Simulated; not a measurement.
# LiF (Fm-3m): Hf_Li, q = −1, part 2 of 2

How does the lattice of LiF (Fm-3m) respond to Hf_Li at charge −1, and which states lie at the filling edge? The model is a cell of 54 host atoms with 1 Li taken out and 1 Hf put in.

Plane-wave PAW DFT, PBEsol; relaxation and single points of a defect supercell at fixed charge in a uniform background.

So far: The structure; Relaxing the atoms, PBEsol.

### Step 3. Single point

Level of this step: plane-wave PAW DFT, PBEsol; single point of a charged defect supercell on the structure relaxed with PBEsol; PAW set soft_1.

The relaxed structure is kept and the sampling changed to a 2×2×2 shifted mesh. This run also reports how far each state near the gap is spread, and the spin density at the nuclei.

The sampling is now a 2×2×2 shifted mesh.

File qm1_M2.point/input.yaml:

```yaml
crystal:
  checkpoint: "../qm1_M2.relax.run"
  host: checkpoint
total_charge: -1
basis:
  ecutwfc: 420
  xc_grid: 2
hamiltonian:
  xc: pbesol
  pseudopotentials: { kind: paw, paw: { folder: soft_1 }, xc_functional: pbe }
kpoints:
  mp_grid: { grid: [2, 2, 2], shift: [0.5, 0.5, 0.5] }
magnetization:
  spin_polarized: true
  initial_magnetization: 2
  spin_locking: { lock_magnetization: hard }
scf:
  occupations: { method: fermi_dirac, width: 0.01 }
  max_iter: 60
output:
  forces: true
  eigenvalues: true
  charged_corrections:
    epsilon: 2.09
    static_epsilon: 9.46
    defect_position: [0.666667, 0.666667, 0.333333]
  eigenstates: { localisation: true }
  populations: true
  efg: {}
  band_densities: [{ bands: [v1, v1] }, { bands: [c1, c1] }]
  write_density: true
  write_potential: true
  volumetric_format: npy
checkpoint:
  read: "../qm1_M2.relax.run"
  write: "../qm1_M2.point.run"
  compress: false
  write_wavefunctions: false
  write_every: 100000
```

The run is started by

```console
$ dft run input.yaml --threads 4 --pin off --max-ram 7536MiB --backend cpu --events-out ev --progress --plain --runs-dir out
```

Numbers of over 12 decimals in the logs are rounded to 6 here.

The program printed:

```text
[...]
crystal.checkpoint: the structure is that of <dir>, a `relax` run, at its step 37: its result, under pbesol at a charge of -1 e; 54 atoms read, 0 with a starting moment; crystal.structure_sha256 for this input is
Hf: output.efg is read without spin–orbit coupling, which moves field gradients at and beside such atoms by some per cent and up to a factor of two; PAW files take it under magnetization.noncollinear and magnetization.spin_orbit
[...]
Crystal: 54 atoms, lattice volume = 434.138 Å³
Basis set: ecut = 420 eV, 8441 PW (Γ), exchange–correlation on 120×120×120 points (8 copies of the dense FFT grid, shifted against one another)
Bands: 202, of which v1, the nominal top of the filled ones, is band 147 counted from 1 (146 counted from 0)
Symmetry: 1 space group operations
[...]
k-points: 4 of 8 (time reversal used)
[...]
Starting moments: Σ|m| = 2 μB on 54 of 54 sites; this step starts from the density that it was given
[...]
SCF iter   8: F=-42554.417926 eV  HF=-42554.417926 eV  |F-HF|=4.83e-9  |Δ(HF+E_count)|=   3.46e-8  Δρ=1.15e-6 (↑9.06e-7 ↓1.15e-6)  dr2=1.38e-8  dr2_m=7.28e-10  M=2.000 μB ∫|m|=2.072 μB  ethr=3.40e-11  ⟨swp⟩=6.1  Hψ=7127  notcnv=0
SCF 1 converged in 8 iterations: F = -42554.417926 eV  dr2 = 1.38e-8
[...]
SCF converged after 8 iterations
Stability checked in part: among states of this total moment the steps that led to this state did not find it unstable. No probe was made; neither looks for a lower state of another moment (fixed_total_moment; see scf.lower_state_search)
Magnetization: 2.0000 μB (148.0000 up, 146.0000 down)
Absolute magnetization: 2.0869 μB (∫|ρ↑−ρ↓|, with the PAW one-centre terms)
[...]
Per-site moments (μB) at R_I (Å): [(8.536787121034764e-6, 0.766383), (0.00015241, 0.782236), (0.000386676, 0.788173), [... 51 left out ...]
Free energy (F): -42554.417926 eV
[...]
Internal energy: -42554.417926 eV  (E = F + TS)
E sigma→0 (E₀):  -42554.417926 eV
Fermi energy:    10.306856 (↑ 10.487528, ↓ 10.195672) eV
[...]
--- Forces (eV/Å), atoms counted from 1 ---
  atom   1  Li    -0.00102922     0.00072350    -0.00894366
  atom   2  F      0.00571902    -0.00621898     0.00832007
  [... 6 atoms left out ...]
  atom   9  Li     0.04758378    -0.02128796    -0.00718621
  [... 5 atoms left out ...]
  atom  15  Li     0.00779785    -0.01740188    -0.00775808
  [... 12 atoms left out ...]
  atom  28  F      0.00998149     0.00329754    -0.05348627
  [... 3 atoms left out ...]
  atom  32  F     -0.01031126    -0.03669161     0.00146376
  [... 1 atom left out ...]
  atom  34  F      0.02962228     0.02594704    -0.06248307
  [... 9 atoms left out ...]
  atom  44  F     -0.04644992    -0.00938058     0.02742301
  atom  45  Li     0.01190636     0.00534633     0.01122506
  atom  46  F     -0.00835142     0.03912078    -0.01702351
  [... 3 atoms left out ...]
  atom  50  F     -0.04780391    -0.01475722     0.03073681
  atom  51  Hf    -0.00112371     0.03251841     0.03024945
  [... 3 atoms left out ...]
  max |Σ_I F_I| component: 5.43e-5 eV/Å
--- PAW observables at the nuclei: V_zz in 10²¹ V/m², potentials from the cell's mean, atoms counted from 1 ---
  [... 16 lines on atoms farther from the defect left out ...]
  atom   9  Li V_zz =    -0.044213   η = 0.6638   by run symmetry: allowed
            electrostatic potential = -167.312051 V   contact ρ = 93.010379 e/Å³   contact ρ_s (e/Å³): all electrons -0.000241, valence -0.000004
  [... 10 lines on atoms farther from the defect left out ...]
  atom  15  Li V_zz =    -0.065862   η = 0.9665   by run symmetry: allowed
[...]
atom  28  F  V_zz =    +1.491934   η = 0.2792   by run symmetry: allowed
[...]
atom  32  F  V_zz =    +3.297171   η = 0.4412   by run symmetry: allowed
[...]
atom  34  F  V_zz =    +3.894001   η = 0.9423   by run symmetry: allowed
[...]
atom  44  F  V_zz =    +1.532410   η = 0.0307   by run symmetry: allowed
[...]
atom  45  Li V_zz =    -0.049581   η = 0.7829   by run symmetry: allowed
[...]
atom  46  F  V_zz =    +1.267812   η = 0.0568   by run symmetry: allowed
[...]
atom  50  F  V_zz =    +3.014207   η = 0.4428   by run symmetry: allowed
[...]
atom  51  Hf V_zz =    -5.733849   η = 0.6150   by run symmetry: allowed
[...]
--- Charged-cell corrections in eV (Makov–Payne, q = -1.000 e, ε = 2.090 of the electrons, 9.460 with the ions) ---
[...]
E_corr1          = +1.314032  (monopole, q²α_M/2εL)
  F Makov-Payne    = n/a  (the rows are of the electrons' constant alone; dft place-levels tells what screens the charge)
[...]
--- Band table (eV; the first three rows and the last of 8) ---
[...]
[... further k-points left out ...]
--- Löwdin populations: 54 sites ---
  site symbol       q [e]    m [muB]
     0     Li      2.2231    -0.0001
     1      F      7.7234     0.0001
  [... 6 atoms left out ...]
     8     Li      2.2301     0.0004
  [... 5 atoms left out ...]
    14     Li      2.2394     0.0084
  [... 12 atoms left out ...]
    27      F      7.6479     0.0170
  [... 3 atoms left out ...]
    31      F      7.6102     0.0206
  [... 1 atom left out ...]
    33      F      7.5745     0.0109
  [... 9 atoms left out ...]
    43      F      7.6661     0.0050
    44     Li      2.2300     0.0011
    45      F      7.6541     0.0144
  [... 3 atoms left out ...]
    49      F      7.6170     0.0207
    50     Hf     26.0949     1.7838
  [... 3 atoms left out ...]
  spilling = 0.005936 (of n_electrons = 294.000000)
--- Band densities, each state counted as filled ---
  window                                       electrons  max residual (eV)  cut levels
  bands: [v1, v1]                    1.000000 + 1.000000             1.5e-4           0
  bands: [c1, c1]                    1.000000 + 1.000000             1.7e-4           0
```

It took 70 s on 4 threads of Arm Neoverse V1, shared host; peak memory 2.1 GiB.

Under PBEsol at a 2×2×2 shifted mesh the largest force component on this structure is 0.06 eV/Å.

States next to the filling edge at the first k-point, on the run's own zero (eigenstates.tsv). The participation number counts the atoms that a state is spread over, of 54; bands count from 0.

```
spin  band  energy (eV)  occupation  participation  largest share on  share
down   140        1.770        1.00           14.9               F24   0.15
down   141        1.803        1.00           11.4               F36   0.21
down   142        1.873        1.00           11.1               F18   0.18
down   143        1.966        1.00            6.9               F54   0.30
down   144        2.691        1.00            2.8               F30   0.52
down   145        9.410        1.00            8.9              Hf51   0.26
down   146       10.884        0.00            4.4              Hf51   0.46
down   147       10.956        0.00            4.2              Hf51   0.47
down   148       11.357        0.00           37.4              Hf51   0.09
down   149       11.888        0.00           24.4              Hf51   0.09
down   150       12.177        0.00           29.4              Hf51   0.12
  up   142        1.858        1.00           11.8               F18   0.17
  up   143        1.942        1.00            7.0               F54   0.30
  up   144        2.682        1.00            2.8               F30   0.53
  up   145        8.686        1.00            7.8              Hf51   0.31
  up   146        9.660        1.00            3.3              Hf51   0.54
  up   147        9.734        1.00            3.5              Hf51   0.52
  up   148       11.223        0.00           38.3              Hf51   0.09
  up   149       11.662        0.00           23.0              Hf51   0.10
  up   150       11.774        0.00           17.5              Hf51   0.18
  up   151       11.955        0.00            8.2              Hf51   0.33
  up   152       12.327        0.00           23.3              Hf51   0.16
```

Under PBEsol at the first k-point of a 2×2×2 shifted mesh, the highest filled state is spin up, spread over 3 of 54 atoms, and the lowest empty one, 1.15 eV above it, is spin down, spread over 4 of 54 atoms.

Valence electrons by atom (Löwdin), nearest atoms first, with the excess over far atoms of the same element, which can also hold differences between inequivalent host sites (the log counts sites from 0):

| atom | distance from the centre (Å) | electrons | excess |
| --- | --- | --- | --- |
| Hf51 | 0.28 | 26.095 | - |
| F44 | 2.17 | 7.666 | -0.057 |
| F50 | 2.24 | 7.617 | -0.106 |
| F32 | 2.25 | 7.610 | -0.113 |
| F46 | 2.25 | 7.654 | -0.069 |
| F28 | 2.26 | 7.648 | -0.076 |
| F34 | 2.27 | 7.574 | -0.149 |
| Li45 | 2.74 | 2.230 | 0.005 |

The largest moments in the atoms' spheres: Hf51 0.50, F32 0.03, F50 0.03, F28 0.02, F46 0.02, F34 0.01 μB.

Contact couplings A = (2/3) μ0 ge μB gN μN ρs / (2S h), for each element's most abundant magnetic isotope:

```csv
atom,isotope,distance from the centre (Å),contact spin density (e/Å³),A (MHz)
F16,19F,3.62,0.462,144.2
F52,19F,3.57,0.412,128.4
F34,19F,2.27,-0.160,-50.0
F20,19F,3.66,0.119,37.1
Hf51,177Hf,0.28,2.33,31.3
F26,19F,3.41,0.0794,24.7
F44,19F,2.17,-0.0791,-24.6
F28,19F,2.26,0.0729,22.7
F4,19F,4.46,-0.0570,-17.8
F22,19F,4.46,-0.0516,-16.1
```

Spin density in the ac plane at fractional y = 0.667, through the centre, with atoms of Li and Hf within 0.45 Å of it.

Values in e/Å³, 13 rows by 16 columns, each cell a mean:
```
0.00 0.00 0.00 0.00 0.00 0.00 0.00 0.00 0.00 0.00 0.00 0.00 0.00 0.00 0.00 0.00
0.00 0.00 0.00 0.00 0.00 0.00 0.00 0.00 0.00 0.00 0.00 0.00 0.00 0.00 0.00 0.00
0.00 0.00 0.00 0.00 0.00 0.00 0.00 0.00 0.00 0.00 0.00 0.00 0.00 0.00 0.00 0.00
0.00 0.00 0.00 0.00 0.00 0.00 0.00 0.00 0.00 0.00 0.00 0.00 0.00 0.00 0.00 0.00
0.00 0.00 0.00 0.00 0.00 0.00 0.00 0.00 0.00 0.00 0.00 0.00 0.00 0.00 0.00 0.00
0.00 0.00 0.00 0.00 0.00 0.01 0.01 0.01 0.00 0.00 0.00 0.01 0.01 0.00 0.00 0.00
0.00 0.00 0.00 0.00 0.00 0.01 0.03 0.04 0.03 0.02 0.03 0.04 0.03 0.01 0.00 0.00
0.00 0.00 0.00 0.00 0.00 0.01 0.03 0.08 0.12 0.06 0.06 0.09 0.09 0.04 0.01 0.00
0.00 0.00 0.00 0.00 0.00 0.01 0.02 0.06 0.15 0.26 0.16 0.19 0.25 0.09 0.03 0.01
0.00 0.00 0.00 0.00 0.00 0.00 0.00 0.02 0.06 0.15 0.16 0.06 0.18 0.10 0.03 0.01
0.00 0.00 0.00 0.00 0.00 0.00 0.00 0.00 0.01 0.02 0.03 0.01 0.02 0.03 0.02 0.00
0.00 0.00 0.00 0.00 0.00 0.00 0.00 0.00 0.00 0.00 0.00 0.00 0.00 0.00 0.00 0.00
0.00 0.00 0.00 0.00 0.00 0.00 0.00 0.00 0.00 0.00 0.00 0.00 0.00 0.00 0.00 0.00
```
Columns run along a (8.5 Å), rows up along c (8.5 Å). Atoms in or near the plane, at fractional coordinates: Li at (0.01, 0.98), Li at (0.00, 0.33), Li at (0.00, 0.66), Li at (0.34, 0.99), Li at (0.33, 0.33), Li at (0.30, 0.67), Li at (0.68, 0.98), Hf at (0.64, 0.34), Li at (0.69, 0.67).

Valence density in the ac plane at fractional y = 0.667, through the centre, with atoms of Li and Hf within 0.45 Å of it. It is the smooth field of the valence electrons, not physical close to the nuclei.

Values in e/Å³, 13 rows by 16 columns, each cell a mean:
```
 4  1  0  0  0  3  2  0  0  0  2  4  0  0  0  1
 0  0  0  0  0  0  0  0  0  0  0  0  0  0  0  0
 0  0  0  0  0  0  0  0  0  0  0  0  0  0  0  0
 1  0  0  0  3  1  0  1  1  0  2  2  0  0  0  2
 5  1  0  0  3  4  0  1  3  1  1  4  1  0  0  2
 0  0  0  0  0  0  0  0  1  1  0  0  0  0  0  0
 0  0  0  0  0  0  0  0  0  1  0  0  0  0  0  0
 0  0  0  0  1  1  0  0  1  6 12  3  0  0  0  1
 5  0  0  0  1  6  1  0  0  4 24 13  1  0  0  3
 1  0  0  0  0  1  0  0  0  0  2  3  1  0  0  0
 0  0  0  0  0  0  0  0  0  0  0  0  0  0  0  0
 0  0  0  0  0  0  0  0  0  0  0  0  0  0  0  0
 3  0  0  0  1  4  1  0  0  0  3  2  0  0  0  2
```
Columns run along a (8.5 Å), rows up along c (8.5 Å). Atoms in or near the plane, at fractional coordinates: Li at (0.01, 0.98), Li at (0.00, 0.33), Li at (0.00, 0.66), Li at (0.34, 0.99), Li at (0.33, 0.33), Li at (0.30, 0.67), Li at (0.68, 0.98), Hf at (0.64, 0.34), Li at (0.69, 0.67).

Electrostatic potential energy in the ac plane at fractional y = 0.667, through the centre, with atoms of Li and Hf within 0.45 Å of it. With pseudopotentials it is smooth inside the atoms' cores, unlike the true potential.

Ten even steps from '0' (-28 eV) to '9' (9 eV), each cell a mean:
```
016999720169997201699972
336899974369999633699997
878999998789999987899999
999999999999999999999999
999999999999999999999999
899997679999998668999877
379985226998997314799852
038996102784378300589850
016998411584128620389973
447999865798427975689997
888999998899878999899999
999999999999877899999999
999999999999753468999999
899998768999620026899876
379998413799730212699841
038998400389851221489850
026999730279974110379973
547999975579997421479997
888999998899999865689999
999999999999999998889999
999999999999999999999999
899999878999998889999988
589998634799996357999863
038999500389995003899950
```
Columns run along a (8.5 Å; values clipped at the 3rd and 97th percentile), rows up along c (8.5 Å). Atoms in or near the plane, at fractional coordinates: Li at (0.01, 0.98), Li at (0.00, 0.33), Li at (0.00, 0.66), Li at (0.34, 0.99), Li at (0.33, 0.33), Li at (0.30, 0.67), Li at (0.68, 0.98), Hf at (0.64, 0.34), Li at (0.69, 0.67).

From the caveats of place-levels on the PBEsol run of this state at a 2×2×2 shifted mesh, each cut to its opening words:

- charge −1 (2 μB): it parts from the run at its places by a charge that spreads by about 1.3 Å along one vector (1.2 Å or more is wide), by its potential at epsilon 2.09, taken [...]
- charge −1 (2 μB): its alignment with the host at atomic sites is doubtful: the cell is too small to show whether the defect's potential has decayed: take a larger one

### Step 4. Results

| Item | Value |
| --- | --- |
| charge | −1 |
| total moment | 2.00 μB, locked in the input |
| energy gained in the first finished relaxation of this state as set up | 4.66 eV, from the randomly displaced start |
| largest displacement from the ideal sites | 0.89 Å |
| neighbours of Hf51 | F 2.08, F 2.19, F 2.22, F 2.33, F 2.36, F 2.42 Å |
| correction by place-levels, image charge and alignment (PBEsol) | -0.55 eV |
| move of Hf51 off its site | 0.28 Å |
| highest filled state at the first k-point | spin up, spread over 3 of 54 atoms |
| lowest empty state at the first k-point | 1.15 eV above it, spin down, spread over 4 of 54 atoms |
| largest contact hyperfine coupling | 144 MHz (19F, F16) |

In words: At charge −1 the cell relaxes by 4.66 eV from its start (a figure that depends in part on that start) in its first finished relaxation; after the last one (PBEsol) atoms stand up to 0.89 Å from the ideal sites; at the first k-point the highest filled state is spread over 3 of 54 atoms and the lowest empty one lies 1.15 eV above it. place-levels (PBEsol) holds charge −1 at 2 μB (lowest) and 0 μB (0.51 eV over the lowest), and puts (0/−1) at 8.29 eV above the valence top, with a gap of 9.06 eV. The energy fell by 4.665 eV from the randomly displaced start; against the sites as typed, F34 ends farthest off, by 0.89 Å, once the mean shift is taken out. Against a neutral run at the same places, place-levels reads the difference in charge as wide (1.29 Å where it is widest against the cell, wide from 1.20 Å); the carrier so read can be that of either run. Keep in mind: the images are only 8.5 Å apart; PBEsol makes the gap too small and tends to spread out bound carriers; spin–orbit coupling, which can matter with heavy atoms, is left out.

[Logs are printed without paths, hosts, clocks, repeated set-up lines and the standing remarks that a program may print on its own settings, such as how far it seeks lower states.]

[Hosts, paths, dates, database ids (printed as entryN), source tags and the programs' standing remarks are cut or masked in the printed files.]

[A defect's name tells the site on which it was built; relaxed atoms can leave that site.]

[For some hosts the program warned that the k-mesh of the response run may be too coarse for force constants and the static dielectric constant; such warnings are not shown here.]
